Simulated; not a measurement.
## Monolayer SrBi2O4: surface electronic structure

Aim: the bands that angle-resolved photoemission would see on monolayer SrBi2O4, and the vacuum level. Spin–orbit coupling is left out of the bands unless a step names it.

Calculated with an electronic-structure code; DFT, LDA, plane-wave PAW, default files, scalar-relativistic.

## Step 1: The structure

The cell holds 14 atoms: 4 Bi, 8 O and 2 Sr. Cell: a = 4.225 Å, b = 5.620 Å, c = 21.637 Å, α = 90.0°, β = 90.0°, γ = 90.0°. It derives from SrBi2O4. How the cell was made: sheets cut from a layered crystal; 1 sheet. Regions: L1, 4 atoms (2 Bi and 2 O); L2, 2 atoms (2 O); L3, 1 atom (1 Sr); in, 3 atoms (1 Sr and 2 O); rest, 4 atoms (2 Bi and 2 O). Vacuum lies along c.

## Step 2: Layer-resolved bands, DOS and potential

The main run: bands along the zone's path, the projected DOS and the planar potential.

input.yaml reads:

```yaml
crystal:
  lattice:
    - [4.2253263131, 0.0, 0.0]
    - [0.0, 5.619725097, 0.0]
    - [0.0, 0.0, 21.6372254022]
  atoms:
    - { symbol: Bi, position: [0.0, 0.6299503429, 0.6577166561] }
    - { symbol: O, position: [0.0, 0.9949112076, 0.6356458441] }
    - { symbol: O, position: [0.5, 0.7346260917, 0.6370058501] }
    - { symbol: Bi, position: [0.5, 0.12436332, 0.6253343912] }
    - { symbol: O, position: [0.0, 0.4655682574, 0.5738013085] }
    - { symbol: O, position: [0.5, 0.0835668904, 0.5330618309] }
    - { symbol: Sr, position: [0.5, 0.6541652187, 0.5177204971] }
    - { symbol: Sr, position: [0.0, 0.1922223656, 0.4822795029] }
    - { symbol: O, position: [0.0, 0.7628206939, 0.4669381691] }
    - { symbol: O, position: [0.5, 0.3808193269, 0.4261986915] }
    - { symbol: Bi, position: [0.0, 0.7220242643, 0.3746656088] }
    - { symbol: O, position: [0.0, 0.1117614926, 0.3629941499] }
    - { symbol: O, position: [0.5, 0.8514763767, 0.3643541559] }
    - { symbol: Bi, position: [0.5, 0.2164372414, 0.3422833439] }
kpoints:
  mp_grid: { grid: [6, 6, 1] }
scf:
  occupations: { method: fermi_dirac, width: 0.02 }
  n_extra_bands: 14
hamiltonian:
  xc: lda
  pseudopotentials: { kind: paw }
output:
  forces: true
  write_potential: true
  volumetric_format: []
  dos:
    projected: true
    de: 0.05
    e_range: [-30, 12]
    method: { smearing: { sigma: 0.12, scheme: gaussian } }
  eigenstates:
    kpoints:
      - [0.5, 0.0, 0.0]
      - [0.45, 0.0, 0.0]
      - [0.4, 0.0, 0.0]
      - [0.35, 0.0, 0.0]
      - [0.3, 0.0, 0.0]
      - [0.25, 0.0, 0.0]
      # [... 28 more points ...]
      - [0.5, 0.125, 0.0]
      - [0.5, 0.0625, 0.0]
    e_range: [-8.0, 6.0]
    unfold:
      supercell_matrix: [[1, 0, 0], [0, 1, 0], [0, 0, 1]]
      layers:
        axis: 3
        edges: [0.157416, 0.426583, 0.426683, 0.573315, 0.573415, 0.842582]
```

On the command line:

```sh
dft run input.yaml --threads 8 --pin off --max-ram 20480MiB --backend cpu --events-out ev --progress --plain --runs-dir out
```

Numbers of over 12 decimals in the logs are rounded to 6 here.

Output:

```text
scf.n_extra_bands = 14 over 64 filled bands (N_el = 128.0): the run solves 78 bands
Engine: dft, aarch64-unknown-linux-gnu
Pseudopotentials: kind: paw
Pseudopotential: Bi, paw, valence charge 15, recommended cutoff 420 eV (normal), Bi.paw
Pseudopotential: O, paw, valence charge 6, recommended cutoff 420 eV (normal), O.paw
Pseudopotential: Sr, paw, valence charge 10, recommended cutoff 420 eV (normal), Sr.paw
Functional definition: SPW92
  exchange = slater_x
  correlation = pw_c
Crystal: 14 atoms, lattice volume = 513.780 Å³
Basis set: ecut = 420 eV, 9973 PW (Γ)
Bands: 78, of which v1, the nominal top of the filled ones, is band 64 counted from 1 (63 counted from 0)
Symmetry: 4 space group operations
Space group: P21/m (ITA 11), of the structure as read, at distance tolerance 8.0e-5 Å
k-points: 16 of 36
Non-local potential: Bi, projectors of the file, l = 0: 2, l = 1: 2, l = 2: 2, l = 3: 2
Non-local potential: O, projectors of the file, l = 0: 2, l = 1: 2, l = 2: 1
Non-local potential: Sr, projectors of the file, l = 0: 3, l = 1: 2, l = 2: 2
PAW form: soft (Blöchl's): semilocal exchange-correlation on the pseudo side does not see the compensation charge
PAW frozen core: Bi, regenerated for the run's functional, and the local potential with it (the file was generated under x = pbe(κ = 0.804, μ = 0.219515), c = pbe(β = 0.066725))
PAW frozen core: O, regenerated for the run's functional, and the local potential with it (the file was generated under x = pbe(κ = 0.804, μ = 0.219515), c = pbe(β = 0.066725))
PAW frozen core: Sr, regenerated for the run's functional, and the local potential with it (the file was generated under x = pbe(κ = 0.804, μ = 0.219515), c = pbe(β = 0.066725))
PAW one-centre angular grid: Bi, 590 points (default); XC on 64 Gauss nodes
PAW one-centre angular grid: O, 110 points (default); XC on 64 Gauss nodes
PAW one-centre angular grid: Sr, 110 points (default); XC on 64 Gauss nodes
Initial density: superposition of atomic densities (neutral atoms: chi_scale 0, normalization atom), corrected by the library's trained network
Initial wavefunctions: pseudopotential atomic-orbital guess
Functional: x = slater, c = lda
SCF iter   1: F=—  HF=-59678.121096 eV  |F-HF|=—  |Δ(HF+E_count)|=         —  Δρ=9.00e-3  dr2=3.83e-1  ethr=1.77e-3  ⟨swp⟩=10.4  Hψ=6701  notcnv=0  defer=7
preconditioner: auto → Resta (q_TF=auto, 2.164 Å⁻¹)  ε∞=2.2  [insulator: Δε(μ)=3.158 eV  Ē_g=16.900 eV  σ=0.020 eV  W_gap=1.00  n_scr=90 (ndim 8)  ℏωp=18.2 eV  f_vac=0.546  D(μ)=0.00/eV (n_scr^D=0)  ε∞_Penn≈2.2  vacuum switching on, ρ_ref=2.1e-2 e/Å³]
SCF iter   2: F=—  HF=-59678.046927 eV  |F-HF|=—  |Δ(HF+E_count)|=   7.42e-2  Δρ=4.46e-3  dr2=1.10e-1  ethr=2.99e-4  ⟨swp⟩=2.9  Hψ=2266  notcnv=0  defer=124
SCF iter   3: F=—  HF=-59678.026991 eV  |F-HF|=—  |Δ(HF+E_count)|=   1.99e-2  Δρ=1.53e-3  dr2=1.19e-2  ethr=8.61e-5  ⟨swp⟩=3.0  Hψ=1859  notcnv=0  defer=124
SCF iter   4: F=—  HF=-59678.025869 eV  |F-HF|=—  |Δ(HF+E_count)|=   1.12e-3  Δρ=8.05e-4  dr2=3.45e-3  ethr=9.28e-6  ⟨swp⟩=2.2  Hψ=1805  notcnv=0  defer=124
SCF iter   5: F=—  HF=-59678.025575 eV  |F-HF|=—  |Δ(HF+E_count)|=   2.93e-4  Δρ=3.45e-4  dr2=6.26e-4  ethr=2.70e-6  ⟨swp⟩=2.1  Hψ=1715  notcnv=0  defer=124
SCF iter   6: F=—  HF=-59678.025533 eV  |F-HF|=—  |Δ(HF+E_count)|=   4.26e-5  Δρ=7.60e-5  dr2=2.56e-5  ethr=4.89e-7  ⟨swp⟩=2.0  Hψ=1582  notcnv=0  defer=124
SCF iter   7: F=—  HF=-59678.025341 eV  |F-HF|=—  |Δ(HF+E_count)|=   1.92e-4  Δρ=5.26e-5  dr2=1.32e-5  ethr=2.00e-8  ⟨swp⟩=2.0  Hψ=1896  notcnv=0  defer=124
SCF iter   8: F=—  HF=-59678.025340 eV  |F-HF|=—  |Δ(HF+E_count)|=   1.34e-6  Δρ=1.11e-5  dr2=5.08e-7  ethr=1.03e-8  ⟨swp⟩=2.0  Hψ=1517  notcnv=0  defer=124
SCF iter   9: F=-59678.025340 eV  HF=-59678.025340 eV  |F-HF|=4.91e-9  |Δ(HF+E_count)|=   3.37e-7  Δρ=3.10e-6  dr2=3.89e-8  ethr=7.81e-11  ⟨swp⟩=22.2  Hψ=12219  notcnv=0
SCF 1 converged in 9 iterations: F = -59678.025340 eV  dr2 = 3.89e-8
  greatest PAW one-centre occupation: 0.992 electrons in one spin orbital (limit 2), on the Bi atom at site 13 (counted from 0), in its partial waves of l = 2
NSCF: frozen V_eff on 36 k-points
WARN: The output density's exchange-correlation potential varies sharply where the density is thin. Do not read a vacuum level from v_tot or v_xc, or from such a field of the output density. On a cell that repeats whose density bears no net charge and no dipole along the vacuum's axis use v_es (v_loc + v_h of the components); under efield.dipole_correction with no amplitude use v_es + v_field, which holds any externa [...]
SCF converged after 9 iterations
Free energy (F): -59678.025340 eV
Harris-Foulkes:  -59678.025340 eV  (|F-HF|=4.91e-9)
Internal energy: -59678.025340 eV  (E = F + TS)
E sigma→0 (E₀):  -59678.025340 eV
Fermi energy:    2.713242 eV
--- Per-component energies (eV) ---
  E_band       = -1426.276009
  E_kinetic    = 3107.196610
  E_local      = -88061.014793  (includes V_loc(G=0)·N_el)
  E_nonlocal   = 3087.420333
  E_hartree    = 41821.057659
  E_xc         = -1528.850744
  E_vxc        = -1653.149422  (∫ρ·V_xc dr)
  E_paw        = -47790.129085  (= ΣΔE_a)
  E_vpaw       = -1548.846470  (= ΣTr[D̂ρ^β])
  E_aug_tail   = 0.017807  (compensation charges beyond the density's cutoff)
  E_ewald      = 29684.932770
  E_core_change = 1.344103  (= ΣΔE_core)
  E_smearing   = -0.000000  (= −TS)
  E_closure    = -0.000000  (closes the sum)
  Σ components = -59678.025340   (vs F -59678.025340, Δ=0.00e0)
--- Forces (eV/Å), atoms counted from 1 ---
  atom   1  Bi     0.00000000    -0.00043784     0.13327801
  atom   2  O      0.00000000    -0.00496341     0.03189966
  atom   3  O      0.00000000    -0.00365708     0.02524061
  atom   4  Bi     0.00000000     0.00936039     0.10169703
  atom   5  O      0.00000000    -0.00039528     0.01545472
  atom   6  O      0.00000000     0.00362789     0.01222156
  atom   7  Sr     0.00000000    -0.00569638     0.01022822
  atom   8  Sr     0.00000000     0.00569638    -0.01022822
  atom   9  O      0.00000000    -0.00362789    -0.01222156
  atom  10  O      0.00000000     0.00039528    -0.01545472
  atom  11  Bi     0.00000000    -0.00936039    -0.10169703
  atom  12  O      0.00000000     0.00365708    -0.02524061
  atom  13  O      0.00000000     0.00496341    -0.03189966
  atom  14  Bi     0.00000000     0.00043784    -0.13327801
  max |Σ_I F_I| component: 5.55e-17 eV/Å
--- Band table (eV; the first three rows and the last of 16) ---
  k-point 0: bands = [... 60 lower, 0.5898, 0.7140, 0.8190, 1.0752, 4.5827, 4.6714, 5.4084, 5.4416, ... 10 higher]
  k-point 1: bands = [... 60 lower, 0.6260, 0.6847, 0.7562, 1.0596, 4.6598, 4.7282, 5.1050, 5.2093, ... 10 higher]
  k-point 2: bands = [... 60 lower, 0.5691, 0.6070, 0.8545, 1.0248, 4.6388, 4.6944, 4.8852, 4.9599, ... 10 higher]
  k-point 15: bands = [... 60 lower, 0.7176, 0.7176, 0.7940, 0.7940, 4.6910, 4.6910, 4.8057, 4.8057, ... 10 higher]
```

Run time: 22 s. Hardware: 8 threads of Arm Neoverse V1, shared host; peak memory 2.3 GiB.

In the SCF lines HF is the Harris–Foulkes energy and dr2 the Hartree energy of the density residual, in eV; the loop may stop once dr2 is under the threshold and the program's other checks hold. Hψ counts applications of the Hamiltonian.

Numbers from this step:

```
free energy                                                         : -59678.0253 eV
Fermi energy                                                        : 2.713 eV
symmetry operations                                                 : 4
gap on the k-mesh                                                   : 3.244 eV
zero of energy                                                      : valence-band maximum
share of occupied states in no projected shell                      : 0.0078 of the occupied states in the window
ionisation potential, upper face                                    : 4.923 eV
upper vacuum level less the lowest empty level (Kohn–Sham affinity) : 1.679 eV
ionisation potential, lower face                                    : 4.923 eV
```

A(k,E), total over k along the path and E. Zero: valence-band maximum.

Values in eV⁻¹, 12 rows by 16 columns, each cell a mean:
```
3.7 3.7 3.8 3.8 4.6 4.5 3.9 4.5 4.6 4.0 3.8 3.1 3.2 3.7 4.2 4.1
5.1 5.1 4.9 4.6 3.9 3.8 3.1 2.4 2.1 1.8 1.9 2.0 2.1 2.4 3.3 4.5
3.0 3.2 3.1 2.7 2.4 2.7 3.5 3.5 3.5 3.7 3.5 3.4 3.6 4.1 3.6 3.1
0.3 0.3 0.4 1.0 1.4 1.2 1.3 1.8 1.8 1.8 1.9 1.8 1.6 0.8 0.4 0.3
0.1 0.1 0.1 0.1 0.1 0.1 0.1 0.2 0.2 0.2 0.2 0.2 0.1 0.1 0.1 0.1
0.3 0.3 0.3 0.2 0.3 0.2 0.2 0.2 0.2 0.2 0.2 0.2 0.2 0.2 0.3 0.3
5.8 5.1 4.2 4.3 4.7 4.6 4.4 4.3 4.4 4.7 4.9 4.5 4.2 4.6 5.5 5.9
6.4 7.1 8.0 7.6 7.2 7.1 6.8 6.5 6.3 6.3 6.8 6.9 6.9 6.9 6.6 6.3
4.7 3.9 3.7 3.9 3.7 3.6 3.5 3.6 4.4 4.9 4.7 6.2 6.9 6.0 5.1 5.0
2.6 3.4 2.6 2.1 2.8 3.5 4.6 4.9 4.3 3.6 4.3 3.7 3.3 3.7 3.4 2.5
1.9 1.8 2.7 3.1 1.5 1.2 1.0 1.4 1.7 1.8 0.7 0.2 0.2 0.2 0.7 1.8
0.1 0.1 0.2 0.5 1.5 1.5 1.2 0.8 0.4 0.1 0.1 0.1 0.1 0.1 0.1 0.1
```
Columns: k along the path (Å⁻¹) from 0 to 2.61; rows upwards: E (eV) from -6.07 to 6.84.

A(k,E), top over k along the path and E. Zero: valence-band maximum.

Ten even steps from '_' (0.02 eV⁻¹) to '@' (3.37 eV⁻¹), each cell a mean:
```
====--::::----------------------========----======--::----==++++**++======
--::::::--------==++****++++==--::::::::........::::::::::........::------
######**==++++**++==------::----------==::______..::----------------==**##
++++++**%%##++--::::::::::----::........--++++====::::::::::::--========++
::::::----::::----------==--::::--======------==++++==::::::::::======::::
--::::....::--------------==********++****####++--::==**######**==--------
__________________________________........____..::--::____________________
__________________________________________________________________________
__________________________________________________________________________
__________________________________________________________________________
__________________________________________________________________________
::--====--::::::::::::::......::::::::::::::....::::::............::::::::
@@##**++++++++++++++++++********++++++++++********++**********##%%@@@@@@@@
++****++**%%%%**++++++++++++++++++++++++++++************########****++++++
----==++++==++**++========================++**********++++++========------
++++==--::::----++==::::::::::----------++++========**%%@@@@##++====++++++
--------====--::..--============--======--::::----++**++==++++====--------
..::==++==::::::--------====++**##**++**++++++==**++----::--==****==::....
**==::....----..------------::..............--==..______________..--++****
____::------++##--..__________........::----..____________________________
________________::----------------::::::__________________________________
__________________________________________________________________________
```
Columns: k along the path (Å⁻¹) from 0 to 2.61; rows upwards: E (eV) from -6.07 to 6.84.

A(k,E), middle over k along the path and E. Zero: valence-band maximum.

Ten even steps from '0' (0.02 eV⁻¹) to '9' (3.67 eV⁻¹), each cell a mean:
```
3332211223334444122222222223344543333
0012333322222111000000000000000001110
2221111111111000000000000000000001112
1111111110001110000001111000111111111
0000000000000000000000011111000001000
0000000000000011111111110001111100000
0000000000000000000000000000000000000
0000000000000000000000000000000000000
0000000000000000000000000000000000000
0000000000000000000000000000000000000
0000000000000000000000000000000000000
1222233332222222222222211111111111111
9999867777888877777778888877778899999
9999999889998999999987666789999888999
3345666667677765544433456654334554433
5554333443333445555567765445554444555
2222332211111111112222223333333333332
0012111111111122222222222233333321000
1100000000000000000000010000000001111
0000000000000000000000000000000000000
0000000000000000000000000000000000000
0000000000000000000000000000000000000
```
Columns: k along the path (Å⁻¹) from 0 to 2.61; rows upwards: E (eV) from -6.07 to 6.84.

Peaks of A(k,E) at the labelled points: for each region the eleven nearest the zero at most, each over 6 % of that point's highest, and the highest may be left out; weight and spread sum the levels within three half widths or 0.3 eV, so near peaks share levels. Peaks of the spectral function, the first 40 of 132 rows:

| point | weight on | E (eV) | A (1/eV) | weight near the peak | rms spread of levels (eV) |
| --- | --- | --- | --- | --- | --- |
| X | total | -4.09 | 7.446 | 4 | 0.119 |
| X | total | -3.87 | 7.501 | 4 | 0.119 |
| X | total | -2.77 | 7.134 | 2 | 0 |
| X | total | -2.39 | 7.949 | 4 | 0.122 |
| X | total | -2.15 | 7.864 | 4 | 0.122 |
| X | total | -1.53 | 7.474 | 2 | 0 |
| X | total | -1.11 | 9.237 | 4 | 0.086 |
| X | total | -0.97 | 9.686 | 6 | 0.173 |
| X | total | -0.71 | 9.36 | 6 | 0.201 |
| X | total | -0.29 | 13.92 | 6 | 0.09 |
| X | total | 3.85 | 6.578 | 2 | 0 |
| X | top | -4.09 | 3.254 | 1.751 | 0.119 |
| X | top | -3.87 | 3.257 | 1.751 | 0.119 |
| X | top | -2.77 | 2.366 | 0.658 | 0 |
| X | top | -2.39 | 2.972 | 1.243 | 0.116 |
| X | top | -2.15 | 1.966 | 1.243 | 0.116 |
| X | top | -1.53 | 2.46 | 0.683 | 0 |
| X | top | -0.95 | 2.758 | 1.633 | 0.164 |
| X | top | -0.71 | 3.145 | 1.827 | 0.191 |
| X | top | -0.29 | 4.853 | 1.955 | 0.084 |
| X | top | 3.85 | 2.885 | 0.879 | 0 |
| X | top | 4.65 | 3.078 | 0.895 | 0 |
| X | middle | -4.09 | 0.935 | 0.496 | 0.119 |
| X | middle | -3.87 | 0.984 | 0.496 | 0.119 |
| X | middle | -2.77 | 2.399 | 0.683 | 0 |
| X | middle | -2.37 | 2.034 | 1.512 | 0.107 |
| X | middle | -2.15 | 3.927 | 1.512 | 0.107 |
| X | middle | -1.53 | 2.549 | 0.633 | 0 |
| X | middle | -1.13 | 5.415 | 2.171 | 0.083 |
| X | middle | -0.71 | 3.063 | 2.34 | 0.213 |
| X | middle | -0.45 | 4.491 | 2.645 | 0.162 |
| X | middle | -0.31 | 4.204 | 2.085 | 0.095 |
| X | middle | 3.85 | 0.783 | 0.235 | 0 |
| Γ | total | -4.03 | 4.675 | 2 | 0.071 |
| Γ | total | -3.93 | 4.762 | 2 | 0.071 |
| Γ | total | -3.47 | 5.179 | 2 | 0.061 |
| Γ | total | -2.69 | 6.473 | 3 | 0.098 |
| Γ | total | -2.29 | 4.446 | 2 | 0.123 |
| Γ | total | -1.53 | 10.73 | 5 | 0.131 |
| Γ | total | -1.23 | 9.547 | 6 | 0.186 |

The DOS has structure finer than the step of the table below, so its rows give means over 1 eV, whole bins alone (the curve runs from -23.6 to 6.31 eV). Peaks (eV: height): total -21.3: 94.2, -13.6: 21.6, -1.0: 18.1, 3.8: 11.7; O 2p -3.4: 7.30, -2.5: 9.33, -1.5: 13.8, -1.0: 16.2; Bi 6p 3.8: 6.04, 4.5: 5.16, 5.1: 4.46, 6.2: 2.57; Bi 6s -17.9: 1.11, -9.3: 5.74, -8.5: 3.20, -7.5: 2.29; O 2s -17.9: 3.93, -17.5: 3.14, -16.1: 6.12, -15.6: 8.10.

* holds the states left over by the projection beside any projected weight of its own. DOS against E, zero at the valence-band maximum; means over each step; 7 of 10 lines; values in states/eV/cell:

| E (eV) | total | O 2p | Bi 6p | Bi 6s | O 2s | Sr 4d* | Sr 4p |
| --- | --- | --- | --- | --- | --- | --- | --- |
| -23 | 0 | 0 | 0 | 0 | 0 | 0 | 0 |
| -22 | 13.1 | 0.0807 | 0.0399 | 0.00734 | 0.542 | 0 | 0.00304 |
| -21 | 26.9 | 0.0903 | 0.0115 | 0.00567 | 0.0893 | 0 | 0.00182 |
| -20 | 0 | 0 | 0 | 0 | 0 | 0 | 0 |
| -19 | 0 | 0 | 0 | 0 | 0 | 0 | 0 |
| -18 | 2.46 | 0.0357 | 0.258 | 0.423 | 1.56 | 0 | 0.0441 |
| -17 | 2.73 | 0.0420 | 0.321 | 0.251 | 1.78 | 0 | 0.180 |
| -16 | 8.19 | 0.0567 | 0.672 | 0.224 | 5.86 | 0 | 0.819 |
| -15 | 2.63 | 0.00975 | 0.128 | 0.0206 | 2.19 | 0 | 0.104 |
| -14 | 6.54 | 0.187 | 0.0285 | 0.0441 | 0.317 | 0 | 5.94 |
| -13 | 5.46 | 0.147 | 0.0359 | 0.135 | 0.618 | 0 | 4.49 |
| -12 | 0 | 0 | 0 | 0 | 0 | 0 | 0 |
| -11 | 0 | 0 | 0 | 0 | 0 | 0 | 0 |
| -10 | 0.710 | 0.168 | 0.0130 | 0.437 | 0.0782 | 0.00205 | 0 |
| -9 | 4.72 | 1.06 | 0.109 | 2.92 | 0.552 | 0.0134 | 0 |
| -8 | 1.54 | 0.269 | 0.0719 | 0.936 | 0.247 | 0.00406 | 0 |
| -7 | 1.03 | 0.150 | 0.0528 | 0.645 | 0.176 | 0.00346 | 0 |
| -6 | 5.5e-4 | 2.8e-4 | 1.1e-4 | 1.2e-4 | 3.2e-5 | 0 | 0 |
| -5 | 1.75 | 1.18 | 0.505 | 0.0129 | 0.0258 | 0.0122 | 0 |
| -4 | 4.76 | 3.14 | 1.33 | 0.0769 | 0.115 | 0.0483 | 0 |
| -3 | 7.88 | 5.64 | 1.70 | 0.104 | 0.150 | 0.111 | 0 |
| -2 | 10.3 | 8.16 | 1.28 | 0.166 | 0.141 | 0.213 | 0 |
| -1 | 15.9 | 14.0 | 0.824 | 0.372 | 0.0776 | 0.395 | 0 |
| 0 | 7.45 | 6.34 | 0.457 | 0.409 | 0.0211 | 0.162 | 0 |
| 1 | 0 | 0 | 0 | 0 | 0 | 0 | 0 |
| 2 | 0 | 0 | 0 | 0 | 0 | 0 | 0 |
| 3 | 0.752 | 0.138 | 0.447 | 0.0204 | 0.0722 | 0.0709 | 0 |
| 4 | 8.05 | 1.65 | 4.29 | 0.288 | 0.471 | 1.31 | 0 |
| 5 | 6.74 | 1.26 | 3.55 | 0.156 | 0.257 | 1.46 | 0 |

[end of part 1 of 2]

[Logs are printed without paths, hosts, clocks, repeated set-up lines and the standing remarks that a program may print on its own settings, such as how far it seeks lower states.]

[Hosts, paths, dates, database ids (printed as entryN), source tags and the programs' standing remarks are cut or masked in the printed files.]

[Maps of the electrostatic potential energy from the program leave out the sawtooth potential of an applied field or a dipole correction, so their vacuum need not be flat; work functions include it.]
